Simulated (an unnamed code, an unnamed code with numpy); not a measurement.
# Ac2O3: doping and the phonons, part 2 of 2

Wanted: phonon shifts of Ac2O3 against carrier density.

unnamed code; DFT PBEsol, scalar-relativistic, plane waves, PAW.

So far: The starting structure; Run at the given cell; Ground state, charge -0.2 e/cell.

The database entry behind the starting cell is an old determination (1949), so it need not match the best structure at ambient conditions.

## Step 4: Phonons, charge -0.2 e/cell

Phonons follow from the second derivative of the energy, found here by linear response.

Input file input.yaml:

```yaml
crystal:
  lattice:
    - [4.0800002036, 0.0, 0.0]
    - [-2.0400001018, 3.5333838237, 0.0]
    - [0.0, 0.0, 6.3]
  atoms:
    - { symbol: Ac, position: [0.3333333333, 0.6666666667, 0.2459560905] }
    - { symbol: Ac, position: [0.6666666667, 0.3333333333, 0.7540439095] }
    - { symbol: O, position: [0.0, 0.0, 0.0] }
    - { symbol: O, position: [0.3333333333, 0.6666666667, 0.6436315944] }
    - { symbol: O, position: [0.6666666667, 0.3333333333, 0.3563684056] }
total_charge: -0.2
kpoints:
  mp_grid: { grid: [9, 9, 6] }
hamiltonian:
  xc: pbesol
scf:
  occupations: { method: fermi_dirac, width: 0.026 }
  n_extra_bands: 11
output:
  eigenvalues: true
phonons:
  method: dfpt
```

Run with:

```sh
$ dft run input.yaml --threads 4 --pin off --max-ram 9216MiB --backend cpu --events-out ev --progress --plain --runs-dir out
```

Numbers of over 12 decimals in the logs are rounded to 6 here.

Output:

```text
[...]
Crystal: 5 atoms, lattice volume = 90.822 Å³
Basis set: ecut = 590 eV, 2917 PW (Γ), exchange–correlation on 80×80×120 points (8 copies of the dense FFT grid, shifted against one another)
Bands: 42, of which v1, the nominal top of the filled ones, is band 30 counted from 1 (29 counted from 0)
Symmetry: 12 space group operations
k-points: 140 of 486 (irreducible under 2 space group operations, time reversal used)
[...]
SCF iter   1: F=—  HF=-33407.288314 eV  |F-HF|=—  |Δ(HF+E_count)|=         —  Δρ=1.01e-1  dr2=8.67e0  ethr=3.10e-3  ⟨swp⟩=12.6  Hψ=37656  notcnv=0  defer=47
[...]
SCF iter  15: F=-33405.334124 eV  HF=-33405.334124 eV  |F-HF|=1.46e-11  |Δ(HF+E_count)|=  1.46e-11  Δρ=7.92e-8  dr2=8.13e-12  ethr=1.00e-12  ⟨swp⟩=20.7  Hψ=46433  notcnv=0
SCF 1 converged in 15 iterations: F = -33405.334124 eV  dr2 = 8.13e-12
[...]
DFPT response loops at Γ: preconditioner auto → Kerker (q_TF=auto, 2.548 Å⁻¹) (partly filled bands, converged f_vac=0.030); β = 1.00, the filter's whole step (`scf.mixing.beta` (0.50) is not read by the response loops under this deck's `scf.mixing.preconditioner`; to damp them name `kerker` or `kerker_dos`, under which they read `scf.mixing.beta`, and type it under 1.00, their step now; both keys bind the ground state too); Broyden in place of MSR1
SCF converged after 15 iterations
Free energy (F): -33405.334124 eV
[...]
Internal energy: -33405.329852 eV  (E = F + TS)
E sigma→0 (E₀):  -33405.331988 eV
Entropy (-TS):   -0.004272 eV (-0.854 meV/atom)
Fermi energy:    15.662785 eV
[...]
--- Band table (eV; the first three rows and the last of 140) ---
  k-point 0: bands = [... 26 lower, 9.8870, 11.2648, 11.2648, 11.5004, 15.1448, 16.7731, 16.7731, 17.0485, ... 8 higher]
  k-point 1: bands = [... 26 lower, 10.1748, 11.2963, 11.2963, 11.3035, 15.4410, 16.8526, 16.8526, 17.1069, ... 8 higher]
  k-point 2: bands = [... 26 lower, 10.3674, 10.9238, 11.3642, 11.3642, 16.0837, 17.0310, 17.0310, 17.4614, ... 8 higher]
  k-point 139: bands = [... 26 lower, 11.0417, 11.0696, 11.4940, 11.7431, 16.4088, 16.9185, 17.4687, 18.4258, ... 8 higher]
--- Phonons (Γ-DFPT): 6 representative perturbations + reference, on 140 of 486 k-points (Σ response iterations 23) ---
  k mesh reduced under 2 symmetry operations, with k and −k counted as one. Each operation leaves every solved perturbation unchanged. A smaller set is not used because it would not reduce the number of displacements times k-points to solve
  ASR residual: 1.013e-4 → 0.000e0 eV/Å²; symmetrization residual: 1.439e-5 eV/Å²
  ASR residual per site (eV/Å²): 1.01e-4 1.01e-4 6.58e-5 7.53e-6 7.53e-6
  Γ frequencies (cm⁻¹): 0.00 0.00 0.00 77.23 77.23 138.95 166.64 166.64 175.97 318.14 335.97 335.97 348.34 348.34 391.30
  non-analytic LO–TO correction: not included (Born effective charges unavailable; polar crystals: no LO–TO splitting at Γ)
```

It took 3.5 min on 4 threads of Arm Neoverse V1, shared host; peak memory 2.9 GiB.

This step gave:

```yaml
point_group: -3m
```

## Step 5: Self-consistent run, charge -0.05 e/cell

input.yaml, as its differences from that of step 4:

```diff
@@ -11,3 +11,3 @@
     - { symbol: O, position: [0.6666666667, 0.3333333333, 0.3563684056] }
-total_charge: -0.2
+total_charge: -0.05
 kpoints:
@@ -20,4 +20,5 @@
 output:
+  forces: true
+  stress: true
   eigenvalues: true
-phonons:
-  method: dfpt
+  populations: true
```

Output:

```text
[...]
Crystal: 5 atoms, lattice volume = 90.822 Å³
Basis set: ecut = 590 eV, 2917 PW (Γ), exchange–correlation on 80×80×120 points (8 copies of the dense FFT grid, shifted against one another)
Bands: 42, of which v1, the nominal top of the filled ones, is band 30 counted from 1 (29 counted from 0)
Symmetry: 12 space group operations
[...]
k-points: 62 of 486
[...]
k-point 2: bands = [... 26 lower, 10.4017, 10.9691, 11.4100, 11.4100, 16.1646, 17.0822, 17.0822, 17.5223, ... 8 higher]
  k-point 61: bands = [... 26 lower, 11.4469, 11.5421, 11.5421, 11.5926, 16.1240, 17.1800, 17.6733, 17.6733, ... 8 higher]
--- Löwdin populations: 5 sites ---
  site symbol       q [e]
     0     Ac     20.3426
     1     Ac     20.3426
     2      O      6.5210
     3      O      6.3843
     4      O      6.3843
  spilling = 0.001252 (of n_electrons = 60.050000)
[key lines of the parts left out:]
SCF converged after 10 iterations
Free energy (F): -33407.681120 eV
Fermi energy:    15.616607 eV
P = ⅓ Tr σ = -2.4047 GPa (-24.047 kbar)
```

Wall time 12 s (4 threads); peak memory 0.78 GiB.

## Step 6: Phonons, charge -0.05 e/cell

input.yaml, as its differences from that of step 5:

```diff
@@ -20,5 +20,4 @@
 output:
-  forces: true
-  stress: true
   eigenvalues: true
-  populations: true
+phonons:
+  method: dfpt
```

Output:

```text
[...]
Crystal: 5 atoms, lattice volume = 90.822 Å³
Basis set: ecut = 590 eV, 2917 PW (Γ), exchange–correlation on 80×80×120 points (8 copies of the dense FFT grid, shifted against one another)
Bands: 42, of which v1, the nominal top of the filled ones, is band 30 counted from 1 (29 counted from 0)
Symmetry: 12 space group operations
k-points: 140 of 486 (irreducible under 2 space group operations, time reversal used)
[...]
k-point 2: bands = [... 26 lower, 10.4017, 10.9691, 11.4101, 11.4101, 16.1645, 17.0822, 17.0822, 17.5224, ... 8 higher]
  k-point 139: bands = [... 26 lower, 11.0643, 11.1239, 11.5344, 11.7822, 16.4767, 16.9712, 17.5218, 18.4764, ... 8 higher]
[...]
ASR residual: 4.538e-5 → 0.000e0 eV/Å²; symmetrization residual: 6.963e-6 eV/Å²
  ASR residual per site (eV/Å²): 2.96e-5 2.96e-5 2.78e-5 4.54e-5 4.54e-5
[...]
[key lines of the parts left out:]
SCF converged after 15 iterations
Free energy (F): -33407.681120 eV
Fermi energy:    15.616568 eV
```

Wall time 3.4 min (4 threads); peak memory 2.9 GiB; 13 min of CPU time.

## Step 7: Self-consistent run, charge 0 e/cell

input.yaml, as its differences from that of step 6:

```diff
@@ -11,3 +11,2 @@
     - { symbol: O, position: [0.6666666667, 0.3333333333, 0.3563684056] }
-total_charge: -0.05
 kpoints:
@@ -20,4 +19,5 @@
 output:
+  forces: true
+  stress: true
   eigenvalues: true
-phonons:
-  method: dfpt
+  populations: true
```

Output:

```text
[...]
Crystal: 5 atoms, lattice volume = 90.822 Å³
Basis set: ecut = 590 eV, 2917 PW (Γ), exchange–correlation on 80×80×120 points (8 copies of the dense FFT grid, shifted against one another)
Bands: 41, of which v1, the nominal top of the filled ones, is band 30 counted from 1 (29 counted from 0)
Symmetry: 12 space group operations
[...]
k-points: 62 of 486
[...]
k-point 2: bands = [... 26 lower, 10.4143, 10.9848, 11.4251, 11.4251, 16.1987, 17.0989, 17.0989, 17.5429, ... 7 higher]
  k-point 61: bands = [... 26 lower, 11.4628, 11.5576, 11.5576, 11.6003, 16.1548, 17.1997, 17.6903, 17.6903, ... 7 higher]
--- Löwdin populations: 5 sites ---
  site symbol       q [e]
     0     Ac     20.3205
     1     Ac     20.3205
     2      O      6.5193
     3      O      6.3825
     4      O      6.3825
  spilling = 0.001242 (of n_electrons = 60.000000)
[key lines of the parts left out:]
SCF converged after 9 iterations
Free energy (F): -33408.458845 eV
Fermi energy:    13.576209 eV
P = ⅓ Tr σ = -1.9790 GPa (-19.790 kbar)
```

Elapsed: 11 s, on 4 threads; peak memory 0.76 GiB.

At this level the gap is 3.46 eV on the k-mesh of the self-consistent run, which can miss the band edges.

## Step 8: Phonons, charge 0 e/cell

input.yaml, as its differences from that of step 7:

```diff
@@ -19,5 +19,4 @@
 output:
-  forces: true
-  stress: true
   eigenvalues: true
-  populations: true
+phonons:
+  method: dfpt
```

Output:

```text
[...]
Crystal: 5 atoms, lattice volume = 90.822 Å³
Basis set: ecut = 590 eV, 2917 PW (Γ), exchange–correlation on 80×80×120 points (8 copies of the dense FFT grid, shifted against one another)
Bands: 41, of which v1, the nominal top of the filled ones, is band 30 counted from 1 (29 counted from 0)
Symmetry: 12 space group operations
k-points: 140 of 486 (irreducible under 2 space group operations, time reversal used)
[...]
k-point 2: bands = [... 26 lower, 10.4143, 10.9847, 11.4251, 11.4251, 16.1986, 17.0989, 17.0989, 17.5429, ... 7 higher]
  k-point 139: bands = [... 26 lower, 11.0738, 11.1408, 11.5480, 11.7955, 16.5056, 16.9898, 17.5406, 18.4932, ... 7 higher]
[...]
ASR residual: 1.300e-4 → 0.000e0 eV/Å²; symmetrization residual: 4.132e-6 eV/Å²
  ASR residual per site (eV/Å²): 1.30e-4 1.30e-4 4.53e-5 6.63e-5 6.63e-5
[...]
[key lines of the parts left out:]
SCF converged after 12 iterations
Free energy (F): -33408.458845 eV
Fermi energy:    13.576196 eV
```

Elapsed: 3.2 min, on 4 threads; peak memory 2.8 GiB.

## Step 9: Ground state, charge 0.05 e/cell

input.yaml, as its differences from that of step 8:

```diff
@@ -11,2 +11,3 @@
     - { symbol: O, position: [0.6666666667, 0.3333333333, 0.3563684056] }
+total_charge: 0.05
 kpoints:
@@ -19,4 +20,5 @@
 output:
+  forces: true
+  stress: true
   eigenvalues: true
-phonons:
-  method: dfpt
+  populations: true
```

Output:

```text
[...]
Crystal: 5 atoms, lattice volume = 90.822 Å³
Basis set: ecut = 590 eV, 2917 PW (Γ), exchange–correlation on 80×80×120 points (8 copies of the dense FFT grid, shifted against one another)
Bands: 41, of which v1, the nominal top of the filled ones, is band 30 counted from 1 (29 counted from 0)
Symmetry: 12 space group operations
[...]
k-points: 62 of 486
[...]
k-point 2: bands = [... 26 lower, 10.4034, 10.9683, 11.3976, 11.3976, 16.2150, 17.1066, 17.1066, 17.5502, ... 7 higher]
  k-point 61: bands = [... 26 lower, 11.4462, 11.5287, 11.5287, 11.5913, 16.1716, 17.2121, 17.6920, 17.6920, ... 7 higher]
--- Löwdin populations: 5 sites ---
  site symbol       q [e]
     0     Ac     20.3071
     1     Ac     20.3071
     2      O      6.5095
     3      O      6.3765
     4      O      6.3765
  spilling = 0.001222 (of n_electrons = 59.950000)
[key lines of the parts left out:]
SCF converged after 9 iterations
Free energy (F): -33409.050858 eV
Fermi energy:    11.799825 eV
P = ⅓ Tr σ = -1.4730 GPa (-14.730 kbar)
```

It took 11 s on 4 threads; peak memory 0.77 GiB.

## Step 10: Phonons, charge 0.05 e/cell

input.yaml, as its differences from that of step 9:

```diff
@@ -20,5 +20,4 @@
 output:
-  forces: true
-  stress: true
   eigenvalues: true
-  populations: true
+phonons:
+  method: dfpt
```

Output:

```text
[...]
Crystal: 5 atoms, lattice volume = 90.822 Å³
Basis set: ecut = 590 eV, 2917 PW (Γ), exchange–correlation on 80×80×120 points (8 copies of the dense FFT grid, shifted against one another)
Bands: 41, of which v1, the nominal top of the filled ones, is band 30 counted from 1 (29 counted from 0)
Symmetry: 12 space group operations
k-points: 140 of 486 (irreducible under 2 space group operations, time reversal used)
[...]
k-point 2: bands = [... 26 lower, 10.4034, 10.9682, 11.3975, 11.3975, 16.2150, 17.1066, 17.1066, 17.5502, ... 7 higher]
  k-point 139: bands = [... 26 lower, 11.0622, 11.1110, 11.5274, 11.7717, 16.5180, 16.9986, 17.5478, 18.4953, ... 7 higher]
[...]
ASR residual: 3.785e-5 → 0.000e0 eV/Å²; symmetrization residual: 4.248e-6 eV/Å²
  ASR residual per site (eV/Å²): 3.78e-5 3.78e-5 3.42e-5 4.05e-6 4.05e-6
[...]
[key lines of the parts left out:]
SCF converged after 12 iterations
Free energy (F): -33409.050858 eV
Fermi energy:    11.799767 eV
```

It took 3.4 min on 4 threads; peak memory 2.8 GiB.

## Step 11: Self-consistent run, charge 0.2 e/cell

input.yaml, as its differences from that of step 10:

```diff
@@ -11,3 +11,3 @@
     - { symbol: O, position: [0.6666666667, 0.3333333333, 0.3563684056] }
-total_charge: 0.05
+total_charge: 0.2
 kpoints:
@@ -20,4 +20,5 @@
 output:
+  forces: true
+  stress: true
   eigenvalues: true
-phonons:
-  method: dfpt
+  populations: true
```

Output:

```text
[...]
Crystal: 5 atoms, lattice volume = 90.822 Å³
Basis set: ecut = 590 eV, 2917 PW (Γ), exchange–correlation on 80×80×120 points (8 copies of the dense FFT grid, shifted against one another)
Bands: 41, of which v1, the nominal top of the filled ones, is band 30 counted from 1 (29 counted from 0)
Symmetry: 12 space group operations
[...]
k-points: 62 of 486
[...]
k-point 2: bands = [... 26 lower, 10.3672, 10.9229, 11.3254, 11.3254, 16.2621, 17.1329, 17.1329, 17.5762, ... 7 higher]
  k-point 61: bands = [... 26 lower, 11.4027, 11.4531, 11.4531, 11.5528, 16.2173, 17.2500, 17.7002, 17.7002, ... 7 higher]
--- Löwdin populations: 5 sites ---
  site symbol       q [e]
     0     Ac     20.2664
     1     Ac     20.2664
     2      O      6.4824
     3      O      6.3576
     4      O      6.3576
  spilling = 0.001166 (of n_electrons = 59.800000)
[key lines of the parts left out:]
SCF converged after 11 iterations
Free energy (F): -33410.811063 eV
Fermi energy:    11.678199 eV
P = ⅓ Tr σ = 0.0596 GPa (0.596 kbar)
```

The job ended after 12 s (4 threads; peak memory 0.77 GiB).

## Step 12: Phonons, charge 0.2 e/cell

input.yaml, as its differences from that of step 11:

```diff
@@ -20,5 +20,4 @@
 output:
-  forces: true
-  stress: true
   eigenvalues: true
-  populations: true
+phonons:
+  method: dfpt
```

Output:

```text
[...]
Crystal: 5 atoms, lattice volume = 90.822 Å³
Basis set: ecut = 590 eV, 2917 PW (Γ), exchange–correlation on 80×80×120 points (8 copies of the dense FFT grid, shifted against one another)
Bands: 41, of which v1, the nominal top of the filled ones, is band 30 counted from 1 (29 counted from 0)
Symmetry: 12 space group operations
k-points: 140 of 486 (irreducible under 2 space group operations, time reversal used)
[...]
k-point 2: bands = [... 26 lower, 10.3672, 10.9229, 11.3254, 11.3254, 16.2621, 17.1329, 17.1329, 17.5762, ... 7 higher]
  k-point 139: bands = [... 26 lower, 11.0199, 11.0366, 11.4714, 11.7060, 16.5514, 17.0264, 17.5709, 18.5054, ... 7 higher]
[...]
ASR residual: 5.925e-5 → 0.000e0 eV/Å²; symmetrization residual: 3.603e-6 eV/Å²
  ASR residual per site (eV/Å²): 5.93e-5 5.93e-5 5.53e-5 4.06e-5 4.06e-5
[...]
[key lines of the parts left out:]
SCF converged after 14 iterations
Free energy (F): -33410.811063 eV
Fermi energy:    11.678209 eV
```

It took 3.5 min on 4 threads; peak memory 2.8 GiB; 13 min of CPU time.

## Step 13: The series

This step: DFT PBEsol, scalar-relativistic, plane waves, PAW (unnamed code with numpy post-processing).

At the cell of the ground state; adiabatic phonons, no LO-TO term. Series, by row:

```csv
cell charge x on a uniform background (positive: holes) (e/cell),carriers (cm^-3),pressure change (GPa),gap between the band sets (eV),Fermi level - valence top (eV),largest force component (eV/Å),highest Γ mode (cm⁻¹),lowest optical Γ mode (cm⁻¹),lowest mode off Γ (cm⁻¹)
-0.2,2.20e21,-1.819,3.371,3.889,0.0985,391.3,77.2,-
-0.05,5.51e20,-0.426,3.431,3.822,0.0174,405.4,77.6,-
0,0,0,3.455,-,7.00e-4,410.5,78,-
0.05,5.51e20,0.506,3.483,0.0075,0.0165,404,77.5,-
0.2,2.20e21,2.039,3.572,-0.0735,0.0354,384.9,76.4,-
```

The frequency by cell charge x on a uniform background (positive: holes):

| cell charge x on a uniform background (positive: holes) (e/cell) | highest Γ mode (cm⁻¹) | lowest optical Γ mode (cm⁻¹) |
| --- | --- | --- |
| -0.200 | 391 | 77.2 |
| -0.050 | 405 | 77.6 |
| 0.000 | 410 | 78 |
| 0.050 | 404 | 77.5 |
| 0.200 | 385 | 76.4 |

## Step 14: What came out

| Property | Result |
| --- | --- |
| cell charge x on a uniform background (positive: holes) (e/cell), first and last | -0.2 and 0.2 |
| pressure change (GPa), first and last | -1.819 and 2.039 |
| gap between the band sets (eV), first and last | 3.371 and 3.572 |
| Fermi level - valence top (eV), first and last | 3.889 and -0.0735 |
| largest force component (eV/Å), first and last | 0.0985 and 0.0354 |
| highest Γ mode (cm⁻¹), first and last | 391.3 and 384.9 |
| lowest optical Γ mode (cm⁻¹), first and last | 77.2 and 76.4 |

**Reading.** With electrons at 2.2e21 cm⁻³ the highest zone-centre frequency falls by 4.7 %. With holes at 2.2e21 cm⁻³ the highest zone-centre frequency falls by 6.2 %. The highest zone-centre frequency goes from 410 to 385 cm⁻¹ at the last point. Frequencies are ranked by size, not followed by pattern, so where modes cross a single mode can soften far more than these figures show. In the members of the series only the zone centre was solved for the phonons. The ions stay at the places of the neutral crystal. The added charge is neutralised by a uniform background, so no dopant atoms are present, and the pressure of such a cell depends on that convention. Spin–orbit coupling is left out, which can shift and split bands of the heavier elements.

[Launcher and loader lines and one remark on files are left out of these logs.]

[Logs are printed without paths, hosts, clocks, repeated set-up lines and the standing remarks that a program may print on its own settings, such as how far it seeks lower states.]

[Hosts, paths, dates, database ids (printed as entryN), source tags and the programs' standing remarks are cut or masked in the printed files.]
